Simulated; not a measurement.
# Mg_B in MgB2C2 (Pnnm), charge −1, part 2 of 2

Wanted: the geometry of Mg_B at charge −1 in MgB2C2 (Pnnm), and the states that it brings. We take a cell of 80 host atoms with 1 B taken out and 1 Mg put in.

Plane-wave PAW DFT, PBEsol; relaxation and single points of a defect supercell at fixed charge in a uniform background.

So far: Starting point; Geometry, PBEsol.

### Step 3. Levels and charges at this geometry

Level of this step: plane-wave PAW DFT, PBEsol; single point of a charged defect supercell on the structure relaxed with PBEsol.

Defect states can disperse in a cell of this size, so the energy is taken again at a 2×2×2 shifted mesh, on the relaxed structure. This run also reports how far each state near the gap is spread.

The sampling is now a 2×2×2 shifted mesh.

File qm1.point/input.yaml:

```yaml
crystal:
  checkpoint: "../qm1.relax.run"
  host: checkpoint
total_charge: -1
basis:
  ecutwfc: 420
  xc_grid: 2
hamiltonian:
  xc: pbesol
kpoints:
  mp_grid: { grid: [2, 2, 2], shift: [0.5, 0.5, 0.5] }
scf:
  occupations: { method: fermi_dirac, width: 0.01 }
  max_iter: 100
output:
  forces: true
  eigenvalues: true
  charged_corrections:
    epsilon: [10.49, 6.47, 9.37]
    static_epsilon: [15.98, 10.31, 13.23]
    defect_position: [0.423087, 0.806538, 0.5]
  eigenstates: { localisation: true }
  populations: true
  band_densities: [{ bands: [v1, v1] }, { bands: [c1, c1] }]
  write_density: true
  write_potential: true
  volumetric_format: npy
  elf: true
checkpoint:
  read: "../qm1.relax.run"
  write: "../qm1.point.run"
  compress: false
  write_wavefunctions: false
  write_every: 100000
```

Started as:

```bash
dft run input.yaml --threads 4 --pin off --max-ram 6594MiB --backend cpu --events-out ev --progress --plain --runs-dir out
```

Numbers of over 12 decimals in the logs are rounded to 6 here.

The log of the run:

```text
[...]
crystal.checkpoint: the structure is that of <dir>, a `relax` run, at its step 9: its result, under pbesol at a charge of -1 e; 80 atoms read, 0 with a starting moment; crystal.structure_sha256 for this input is
[...]
Crystal: 80 atoms, lattice volume = 732.606 Å³
Basis set: ecut = 420 eV, 14317 PW (Γ), exchange–correlation on 120×120×150 points (8 copies of the dense FFT grid, shifted against one another)
Bands: 276, of which v1, the nominal top of the filled ones, is band 196 counted from 1 (195 counted from 0)
Symmetry: 1 space group operations
[...]
k-points: 4 of 8 (time reversal used)
[...]
Stability of the state it starts from, as read at its close in the unpolarized treatment: not read negative (Ritz values of 1 − χ₀K, real part plus size of imaginary part, from 1.1 to 1.9, by its mixing steps under no symmetry)
[...]
iter 1 solved again at ethr=3.81e-5 eV; its pass at ethr=3.10e-3 eV (dr2=1.49e-1 eV) is discarded
[...]
SCF iter   8: F=-45130.199184 eV  HF=-45130.199184 eV  |F-HF|=1.04e-9  |Δ(HF+E_count)|=  3.57e-10  Δρ=9.20e-7  dr2=8.28e-9  ethr=2.55e-11  ⟨swp⟩=8.0  Hψ=5582  notcnv=0
SCF 1 converged in 8 iterations: F = -45130.199184 eV  dr2 = 8.28e-9
[...]
SCF converged after 8 iterations
Free energy (F): -45130.199184 eV
[...]
Internal energy: -45130.199184 eV  (E = F + TS)
E sigma→0 (E₀):  -45130.199184 eV
Fermi energy:    9.156343 eV
[...]
--- Forces (eV/Å), atoms counted from 1 ---
  atom   1  Mg    -0.03819988    -0.01816281     0.01142368
  atom   2  Mg     0.02099631    -0.04304705     0.01642289
  [... 19 atoms left out ...]
  atom  22  Mg    -0.02654772    -0.09831289     0.06645150
  [... 5 atoms left out ...]
  atom  28  B     -0.03066305    -0.18038397    -0.14884254
  [... 5 atoms left out ...]
  atom  34  C      0.02131941    -0.03093527     0.06333244
  [... 7 atoms left out ...]
  atom  42  Mg    -0.02706938    -0.09981740    -0.06658642
  [... 1 atom left out ...]
  atom  44  Mg    -0.11058359     0.08346089     0.00003521
  [... 2 atoms left out ...]
  atom  47  B     -0.09737073    -0.09493920    -0.09931525
  atom  48  B     -0.03156986    -0.18011926     0.14979859
  atom  49  Mg     0.16990141     0.17469190     0.00189463
  [... 4 atoms left out ...]
  atom  54  C      0.02235927    -0.03325601    -0.06695889
  [... 4 atoms left out ...]
  atom  59  C      0.05192021    -0.08316330    -0.00123129
  [... 21 atoms left out ...]
  max |Σ_I F_I| component: 3.82e-5 eV/Å
[...]
F Makov-Payne    = n/a  (the rows are of the electrons' constant alone; dft place-levels tells what screens the charge)
[...]
--- Band table (eV) ---
[...]
[... further k-points left out ...]
--- Löwdin populations: 80 sites ---
  site symbol       q [e]
     0     Mg      8.3144
     1     Mg      8.3117
  [... 19 atoms left out ...]
    21     Mg      8.3636
  [... 5 atoms left out ...]
    27      B      3.1860
  [... 5 atoms left out ...]
    33      C      5.0663
  [... 7 atoms left out ...]
    41     Mg      8.3636
  [... 1 atom left out ...]
    43     Mg      8.3548
  [... 2 atoms left out ...]
    46      B      3.1824
    47      B      3.1860
    48     Mg      8.4774
  [... 4 atoms left out ...]
    53      C      5.0661
  [... 4 atoms left out ...]
    58      C      4.9795
  [... 21 atoms left out ...]
  spilling = 0.005527 (of n_electrons = 392.000000)
--- Band densities, each state counted as filled ---
  window                                       electrons  max residual (eV)  cut levels
  bands: [v1, v1]                               2.000000             1.1e-9           0
  bands: [c1, c1]                               2.000000             2.0e-4           0
```

Wall time 63 s (4 threads of Arm Neoverse V2, shared host); peak memory 3.7 GiB; 4 min of CPU time.

Under PBEsol at a 2×2×2 shifted mesh the largest force component on this structure is 0.36 eV/Å, so it isn't at rest in these settings.

States next to the filling edge at the first k-point, on the run's own zero (eigenstates.tsv). The participation number counts the atoms that a state is spread over, of 80; bands count from 0.

| spin | band | energy (eV) | occupation | participation | largest share on | share |
| --- | --- | --- | --- | --- | --- | --- |
| both | 190 | 7.442 | 2.00 | 46.3 | C54 | 0.07 |
| both | 191 | 7.483 | 2.00 | 37.2 | C59 | 0.10 |
| both | 192 | 7.605 | 2.00 | 32.7 | C55 | 0.04 |
| both | 193 | 7.750 | 2.00 | 33.9 | C59 | 0.12 |
| both | 194 | 8.285 | 2.00 | 22.8 | C59 | 0.17 |
| both | 195 | 8.748 | 2.00 | 10.5 | C54 | 0.20 |
| both | 196 | 9.538 | 0.00 | 53.4 | B66 | 0.04 |
| both | 197 | 9.781 | 0.00 | 44.5 | B71 | 0.07 |
| both | 198 | 9.903 | 0.00 | 50.3 | B11 | 0.05 |
| both | 199 | 9.966 | 0.00 | 49.1 | B6 | 0.06 |
| both | 200 | 10.075 | 0.00 | 41.9 | B65 | 0.08 |

Under PBEsol at the first k-point of a 2×2×2 shifted mesh, the highest filled state is spread over 10 of 80 atoms, and the lowest empty one, 0.79 eV above it, is spread over 53 of 80 atoms.

Valence electrons by atom (Löwdin), nearest atoms first, with the excess over far atoms of the same element, which can also hold differences between inequivalent host sites (the log counts sites from 0):

| atom | distance from the centre (Å) | electrons | excess |
| --- | --- | --- | --- |
| Mg49 | 1.00 | 8.477 | 0.164 |
| C54 | 1.75 | 5.066 | 0.420 |
| C34 | 1.75 | 5.066 | 0.420 |
| C59 | 1.94 | 4.979 | 0.333 |
| Mg42 | 2.24 | 8.364 | 0.050 |
| Mg22 | 2.24 | 8.364 | 0.050 |
| Mg44 | 2.57 | 8.355 | 0.041 |
| B48 | 2.70 | 3.186 | 0.029 |

Smooth density of the highest filled band in the ab plane at fractional z = 0.500, through the centre, with atoms of Mg and B and C within 0.45 Å of it.

Ten steps, logarithmic in the rise over the least value, from '_' (0.000 Å⁻³) to '@' (0.078 Å⁻³), each cell a mean:
```
________..::++##%%%%**++--..____::........______
________..::--++****++==::..____....____________
__________..::--====--::..______________________
____________==++==..____________________________
____________**##++--::::::....__________________
____________::**++======----....________________
..____..______::----==++==--::..______________..
....__....______..::======--::____..............
....____..______..::--------..____::--::::......
..______......__....::::::::..__..--====--::::..
..____......::................__..::****==--::..
..____..::::::....______________..::**##==--::..
______..::::......________..____..--++++........
________....______________..____..::--==--..____
__________________________________..::::--::..__
____________________________________....::::....
..______..____________________________..........
______..::::..__________________________......__
____..::----::..______....__....________......__
____..--++**++::______............________..____
____..--**%%##==__........____....______________
______::++%%@@**------::..____......____________
______..--**%%%%%%**++--::____..........________
__________..++@@@@%%**==--..__..::::::....____..
```
Columns run along a (8.5 Å), rows up along b (8.5 Å). Atoms in or near the plane, at fractional coordinates: Mg at (0.96, 0.04), Mg at (0.54, 0.48), Mg at (0.31, 0.79), B at (0.92, 0.32), B at (0.08, 0.70), B at (0.57, 0.18), C at (0.23, 0.51), C at (0.72, 0.99), C at (0.29, 0.05), C at (0.78, 0.51).

Smooth density of the lowest empty band in the ab plane at fractional z = 0.500, through the centre, with atoms of Mg and B and C within 0.45 Å of it.

Ten steps, logarithmic in the rise over the least value, from '_' (0.00 × 1e-2 Å⁻³) to '@' (4.97 × 1e-2 Å⁻³), each cell a mean:
```
--====--....==****--..__....::==++++====----::::
==++++++==::::====--::......::--====::::----::::
==********==::::::::::......::::----::__..::::::
--**######++--::..............::::--::....::::..
::**%%%%%%**--====..__________..::::::..::--==--
****@@@@%%##++====::____________..::::::::==++**
@@##%%@@@@##**==::....__________....::::--==**%%
@@@@##%%%%##++==::....____________..::----==**%%
%%@@##++**++--::....______......__..--======**##
**##++::..::::......______..::::::..--++++==++**
====--::--==++++==--::....__::--======**++======
::::::==##**##**++==--..::::..--==******++==::::
::::--++####++++++++==::........--==++----......
----==++****==::======--..________..::::....--==
++======++++==::..::--::..::----::....::----++**
**++========--::........::--======--==++**++++##
**++==--------::....::::..==****++==++++####++**
====--::::::::::::--====--++####**++++++**##**--
..::::::..::::::::--++****++##%%##**++++****++--
__......::--====----++**%%##**%%##**++++++++==--
____....::==++++======**####++++**++========--::
______....--****++----==++**==::====----::--::..
..______..--++**==::::--====--..--====--..::::--
::::::..__--**##++::__..::::::--==++++==--::..--
```
Columns run along a (8.5 Å), rows up along b (8.5 Å). Atoms in or near the plane, at fractional coordinates: Mg at (0.96, 0.04), Mg at (0.54, 0.48), Mg at (0.31, 0.79), B at (0.92, 0.32), B at (0.08, 0.70), B at (0.57, 0.18), C at (0.23, 0.51), C at (0.72, 0.99), C at (0.29, 0.05), C at (0.78, 0.51).

ELF in the ab plane at fractional z = 0.500, through the centre, with atoms of Mg and B and C within 0.45 Å of it. It is the smooth field of the valence electrons, not physical close to the nuclei.

Values, 13 rows by 16 columns, each cell a mean:
```
0.19 0.07 0.32 0.48 0.56 0.73 0.85 0.70 0.30 0.45 0.71 0.44 0.53 0.58 0.14 0.18
0.16 0.23 0.18 0.10 0.26 0.24 0.29 0.31 0.18 0.15 0.40 0.58 0.57 0.32 0.08 0.08
0.40 0.43 0.36 0.13 0.35 0.31 0.17 0.10 0.10 0.05 0.05 0.11 0.13 0.07 0.06 0.23
0.22 0.07 0.34 0.34 0.17 0.27 0.15 0.14 0.12 0.05 0.04 0.07 0.07 0.03 0.08 0.31
0.37 0.38 0.71 0.76 0.45 0.15 0.12 0.17 0.11 0.06 0.17 0.44 0.52 0.37 0.16 0.23
0.43 0.76 0.85 0.61 0.63 0.47 0.11 0.14 0.20 0.08 0.38 0.64 0.50 0.67 0.57 0.27
0.28 0.57 0.70 0.26 0.41 0.63 0.19 0.24 0.31 0.32 0.25 0.64 0.27 0.53 0.78 0.53
0.30 0.22 0.48 0.62 0.63 0.48 0.14 0.06 0.23 0.31 0.10 0.48 0.76 0.88 0.81 0.60
0.32 0.12 0.08 0.18 0.22 0.13 0.05 0.13 0.25 0.22 0.11 0.16 0.46 0.53 0.17 0.15
0.35 0.11 0.05 0.10 0.07 0.03 0.08 0.30 0.38 0.36 0.34 0.14 0.13 0.33 0.32 0.30
0.21 0.07 0.19 0.56 0.54 0.30 0.11 0.25 0.17 0.05 0.34 0.41 0.17 0.11 0.23 0.32
0.09 0.07 0.34 0.66 0.44 0.62 0.54 0.24 0.38 0.66 0.87 0.79 0.57 0.11 0.26 0.26
0.32 0.09 0.40 0.64 0.30 0.56 0.88 0.57 0.33 0.71 0.76 0.36 0.60 0.40 0.28 0.29
```
Columns run along a (8.5 Å), rows up along b (8.5 Å). Atoms in or near the plane, at fractional coordinates: Mg at (0.96, 0.04), Mg at (0.54, 0.48), Mg at (0.31, 0.79), B at (0.92, 0.32), B at (0.08, 0.70), B at (0.57, 0.18), C at (0.23, 0.51), C at (0.72, 0.99), C at (0.29, 0.05), C at (0.78, 0.51).

From the caveats of place-levels on the PBEsol run of this state at a 2×2×2 shifted mesh, each cut to its opening words:

- charge −1: how wide its charge is, is not read beside other atoms or cores, and a band state would take no correction
- charge −1: the host's ions (past the first shell or, of a walk that freed a part, those that it held) aren't shown at rest: they stand up to 0.384 Å off their sites, 1.15 [...]
- charge −1: its sublattices stand up to 0.0521 Å off the host's, which by the two runs' forces adds about +0.01 eV to its energy against the host's, and moves the band [...]

### Step 4. What came out

```yaml
charge: −1
total_moment: none, the run has no spin polarisation
energy_gained_in_the_first_finished_relaxation_of_this_state_as_set_up: 14.74 eV, from the randomly displaced start
largest_displacement_from_the_ideal_sites: 1.01 Å
neighbours_of_mg49: C 2.11, C 2.11, C 2.13, B 2.45, Mg 2.59, B 2.70, B 2.70 Å
correction_by_place_levels_image_charge_and_alignment_pbesol: 0.07 eV
move_of_mg49_off_its_site: 1.01 Å
highest_filled_state_at_the_first_k_point: spread over 10 of 80 atoms
lowest_empty_state_at_the_first_k_point: 0.79 eV above it, spread over 53 of 80 atoms
```

At charge −1 the cell relaxes by 14.74 eV from its start (a figure that depends in part on that start) in its first finished relaxation; after the last one (PBEsol) atoms stand up to 1.01 Å from the ideal sites; at the first k-point the highest filled state is spread over 10 of 80 atoms and the lowest empty one lies 0.79 eV above it. place-levels (PBEsol) holds charge −1 at 0 μB, and puts (0/−1) at 0.69 eV above the valence top, with a gap of 1.27 eV. The energy fell by 14.744 eV from the randomly displaced start; against the sites as typed, Mg49 ends farthest off, by 1.01 Å, once the mean shift is taken out. Mg49 ends 1.00 Å from where it was put, so the defect's name tells the start alone. Filled and empty levels lie under 1 eV apart, and no spin-polarised run was made, so a triplet could lie lower. What this leaves open: the images are only 8.5 Å apart; PBEsol makes the gap too small and tends to spread out bound carriers; force components of up to 0.36 eV/Å remain in a run at the final settings.

[Logs are printed without paths, hosts, clocks, repeated set-up lines and the standing remarks that a program may print on its own settings, such as how far it seeks lower states.]

[Hosts, paths, dates, database ids (printed as entryN), source tags and the programs' standing remarks are cut or masked in the printed files.]

[A defect's name tells the site on which it was built; relaxed atoms can leave that site.]

[For some hosts the program warned that the k-mesh of the response run may be too coarse for force constants and the static dielectric constant; such warnings are not shown here.]
